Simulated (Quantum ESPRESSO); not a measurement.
# CrTe: where do free moments turn?

The moments of CrTe start in several directions and relax. Which textures last, and at what energy?

Main program and level: Quantum ESPRESSO 7.5; LDA with U = 3.5 eV on Cr d (ortho-atomic projectors); plane waves with GBRV 1.5 LDA potentials, no spin-orbit coupling.

Report form: the programs' logs are mostly left out.

**1. The structure**

It takes space group P6_3/mmc (No. 194, hexagonal). The conventional cell has a = 3.981 Å, b = 3.981 Å, c = 6.211 Å, α = 90.00°, β = 90.00°, γ = 120.00°. Nearest to Cr lie 6 Te at 2.77 Å and 2 Cr at 3.11 Å. Te has 6 Cr at 2.77 Å nearest. Farther neighbours and most contacts between anions are not listed.

The cell comes from the Crystallography Open Database.

**2. Start 1: collinear parallel**

Input file pw.in:

```
&CONTROL
  calculation = 'scf'
  prefix = 'pwscf'
  outdir = './tmp'
  pseudo_dir = './pseudo'
  disk_io = 'nowf'
/
&SYSTEM
  ibrav = 0
  nat = 4
  ntyp = 2
  ecutwfc = 34
  ecutrho = 238
  nbnd = 56
  occupations = 'smearing'
  smearing = 'fd'
  degauss = 0.00734986
  noncolin = .true.
  starting_magnetization(1) = 0.2143
  angle1(1) = 0
  angle2(1) = 0
  starting_magnetization(2) = 0
  nosym = .true.
/
&ELECTRONS
  conv_thr = 4d-08
  electron_maxstep = 150
  mixing_beta = 0.3
/
ATOMIC_SPECIES
Cr     51.9961 cr_lda_v1.5.uspp.F.UPF
Te    127.6000 te_lda_v1.uspp.F.UPF
CELL_PARAMETERS bohr
   7.5229997021    0.0000000000    0.0000000000
  -3.7614998511    6.5151088548    0.0000000000
   0.0000000000    0.0000000000   11.7370889601
ATOMIC_POSITIONS crystal
Cr      0.0000000000    0.0000000000    0.0000000000
Cr      0.0000000000    0.0000000000    0.5000000000
Te      0.3333333333    0.6666666667    0.2500000000
Te      0.6666666667    0.3333333333    0.7500000000
K_POINTS automatic
4 4 2 0 0 0
HUBBARD {ortho-atomic}
U Cr-3d 3.5000
```

Launch:

```bash
OMP_NUM_THREADS=1 mpirun -n 4 pw.x -nk 4 -in pw.in > pw.out
```

Elapsed: 44 s, on 4 MPI ranks of Arm Neoverse V1, shared host; peak memory 0.59 GiB.

Spin moment in the atom's sphere by atom:

```tsv
atom	x (μB)	y (μB)	z (μB)	size
Cr1	0.00	0.00	3.83	3.83
Cr2	0.00	0.00	3.83	3.83
Te3	0.00	0.00	-0.16	0.16
Te4	0.00	0.00	-0.16	0.16
```

Numbers from this step:

* smearing term TS: 0.05907 eV
* magnetization: 0, 0, 8.002 μB
* absolute magnetization: 8.799 μB
* final state: ferromagnetic

**3. Start 2: random 1**

Input file pw.in:

```
&CONTROL
  calculation = 'scf'
  prefix = 'pwscf'
  outdir = './tmp'
  pseudo_dir = './pseudo'
  disk_io = 'nowf'
/
&SYSTEM
  ibrav = 0
  nat = 4
  ntyp = 3
  ecutwfc = 34
  ecutrho = 238
  nbnd = 56
  occupations = 'smearing'
  smearing = 'fd'
  degauss = 0.00734986
  noncolin = .true.
  starting_magnetization(1) = 0.2142
  angle1(1) = 32.951
  angle2(1) = 65.791
  starting_magnetization(2) = 0.2142
  angle1(2) = 67.844
  angle2(2) = -126.214
  starting_magnetization(3) = 0
  nosym = .true.
/
&ELECTRONS
  conv_thr = 4d-08
  electron_maxstep = 150
  mixing_beta = 0.3
/
ATOMIC_SPECIES
Cr1    51.9961 cr_lda_v1.5.uspp.F.UPF
Cr2    51.9961 cr_lda_v1.5.uspp.F.UPF
Te    127.6000 te_lda_v1.uspp.F.UPF
CELL_PARAMETERS bohr
   7.5229997021    0.0000000000    0.0000000000
  -3.7614998511    6.5151088548    0.0000000000
   0.0000000000    0.0000000000   11.7370889601
ATOMIC_POSITIONS crystal
Cr1     0.0000000000    0.0000000000    0.0000000000
Cr2     0.0000000000    0.0000000000    0.5000000000
Te      0.3333333333    0.6666666667    0.2500000000
Te      0.6666666667    0.3333333333    0.7500000000
K_POINTS automatic
4 4 2 0 0 0
HUBBARD {ortho-atomic}
U Cr1-3d 3.5000
U Cr2-3d 3.5000
```

The job ended after 5.9 min (4 MPI ranks; peak memory 0.61 GiB).

Spin moment in the atom's sphere by atom:

```tsv
atom	x (μB)	y (μB)	z (μB)	size
Cr1	-0.97	-0.76	3.63	3.83
Cr2	-0.97	-0.75	3.63	3.83
Te3	0.04	0.03	-0.15	0.16
Te4	0.04	0.03	-0.15	0.16
```

Read from the output:

| Item | Value |
| --- | --- |
| smearing term TS | 0.05907 eV |
| magnetization | -2.026, -1.576, 7.579 μB |
| absolute magnetization | 8.799 μB |
| final state | ferromagnetic |

**4. Start 3: collinear alternating**

Changes to pw.in since step 3:

```diff
@@ -18,8 +18,8 @@
   noncolin = .true.
-  starting_magnetization(1) = 0.2142
-  angle1(1) = 32.951
-  angle2(1) = 65.791
-  starting_magnetization(2) = 0.2142
-  angle1(2) = 67.844
-  angle2(2) = -126.214
+  starting_magnetization(1) = 0.2143
+  angle1(1) = 0
+  angle2(1) = 0
+  starting_magnetization(2) = 0.2143
+  angle1(2) = 180
+  angle2(2) = 0
   starting_magnetization(3) = 0
```

Wall time 47 s (4 MPI ranks); peak memory 0.6 GiB.

Spin moment in the atom's sphere by atom:

```tsv
atom	x (μB)	y (μB)	z (μB)	size
Cr1	0.00	0.00	3.76	3.76
Cr2	0.00	0.00	-3.76	3.76
Te3	0.00	0.00	0.00	0.00
Te4	0.00	0.00	0.00	0.00
```

Read from the output:

```yaml
smearing_term_ts: 0.1223 eV
magnetization: 0, 0, 0 μB
absolute_magnetization: 8.366 μB
final_state: antiferromagnetic
```

**5. Start 4: random 2**

Changes to pw.in since step 4:

```diff
@@ -18,8 +18,8 @@
   noncolin = .true.
-  starting_magnetization(1) = 0.2143
-  angle1(1) = 0
-  angle2(1) = 0
+  starting_magnetization(1) = 0.2142
+  angle1(1) = 80.499
+  angle2(1) = 84.879
   starting_magnetization(2) = 0.2143
-  angle1(2) = 180
-  angle2(2) = 0
+  angle1(2) = 123.85
+  angle2(2) = -153.466
   starting_magnetization(3) = 0
```

It took 5.2 min on 4 MPI ranks; peak memory 0.61 GiB; 21 min of CPU time.

Spin moment in the atom's sphere by atom:

```tsv
atom	x (μB)	y (μB)	z (μB)	size
Cr1	-2.53	2.45	-1.51	3.83
Cr2	-2.59	2.35	-1.56	3.83
Te3	0.11	-0.10	0.07	0.16
Te4	0.11	-0.10	0.07	0.16
```

This step gave:

```yaml
smearing_term_ts: 0.05911 eV
magnetization: -5.355, 5.007, -3.203 μB
absolute_magnetization: 8.799 μB
final_state: ferromagnetic
```

**6. A faulty input**

As a test, an input with a fault in it is run.

Input file pw.in:

```
&CONTROL
  calculation = 'scf'
  prefix = 'pwscf'
  outdir = './tmp'
  pseudo_dir = './pseudo'
  disk_io = 'nowf'
/
&SYSTEM
  ibrav = 0
  nat = 4
  ntyp = 2
  ecutwfc = 34
  ecutrho = 238
  nbnd = 31
  occupations = 'smearing'
  smearing = 'fd'
  degauss = 0.00734986
  nspin = 2
  noncolin = .true.
  starting_magnetization(1) = 0.2143
  starting_magnetization(2) = 0
/
&ELECTRONS
  conv_thr = 4d-08
  electron_maxstep = 75
  mixing_beta = 0.3
/
ATOMIC_SPECIES
Cr     51.9961 cr_lda_v1.5.uspp.F.UPF
Te    127.6000 te_lda_v1.uspp.F.UPF
CELL_PARAMETERS angstrom
   3.9810000000    0.0000000000    0.0000000000
  -1.9905000000    3.4476471325    0.0000000000
   0.0000000000    0.0000000000    6.2110000000
ATOMIC_POSITIONS crystal
Cr      0.0000000000    0.0000000000    0.0000000000
Cr      0.0000000000    0.0000000000    0.5000000000
Te      0.3333333333    0.6666666667    0.2500000000
Te      0.6666666667    0.3333333333    0.7500000000
K_POINTS automatic
4 4 2 0 0 0
HUBBARD {ortho-atomic}
U Cr-3d 3.5000
```

Wall time 0.48 s (4 MPI ranks); peak memory 0.05 GiB.

The program refused the input before any cycle.

The program's message: “iosys (1): noncolin .and. nspin==2 are conflicting flags”

The fault put into the input: nspin and noncolin together.

**7. Ranking**

Textures, by row:

```tsv
start	final state	energy over the lowest (meV a seeded atom)	smallest moment (μB)	largest moment (μB)	net moment (μB a cell)	angles to the first moment (degrees)
collinear parallel	ferromagnetic	0	3.83	3.83	8.002	0
random 1	ferromagnetic	0	3.83	3.83	8.002	0
collinear alternating	antiferromagnetic	185.1	3.764	3.764	0	180
random 2	ferromagnetic	0.008847	3.83	3.83	8	2
```

**8. Results**

```
lowest start    : collinear parallel, random 1 and random 2
its final state : ferromagnetic
its moments     : 3.83 μB
its net moment  : 8.00 μB a cell
```

**Reading.** No finished start ends non-collinear. The mesh is coarse, so differences of some ten meV can be noise where moments are itinerant. Without spin–orbit coupling only the angles between moments matter. The cell holds only so many moments, so longer spirals cannot form in it. Energies are free energies at an electronic temperature of 1160 K, which lowers moments and differences where the moments are itinerant. The cutoff lies under the 40 Ry that these files are usually run at.

[Logs and program files are shortened in this print: banners, set-up blocks, solver, clock and traceback lines can be left out without a mark of their own.]

[Logs are printed without paths, hosts, clocks, repeated set-up lines and the standing remarks that a program may print on its own settings, such as how far it seeks lower states.]

[Hosts, paths, dates, database ids (printed as entryN), source tags and the programs' standing remarks are cut or masked in the printed files.]

[Where a cell is said to come from a database of computed structures, the database is the Materials Project.]
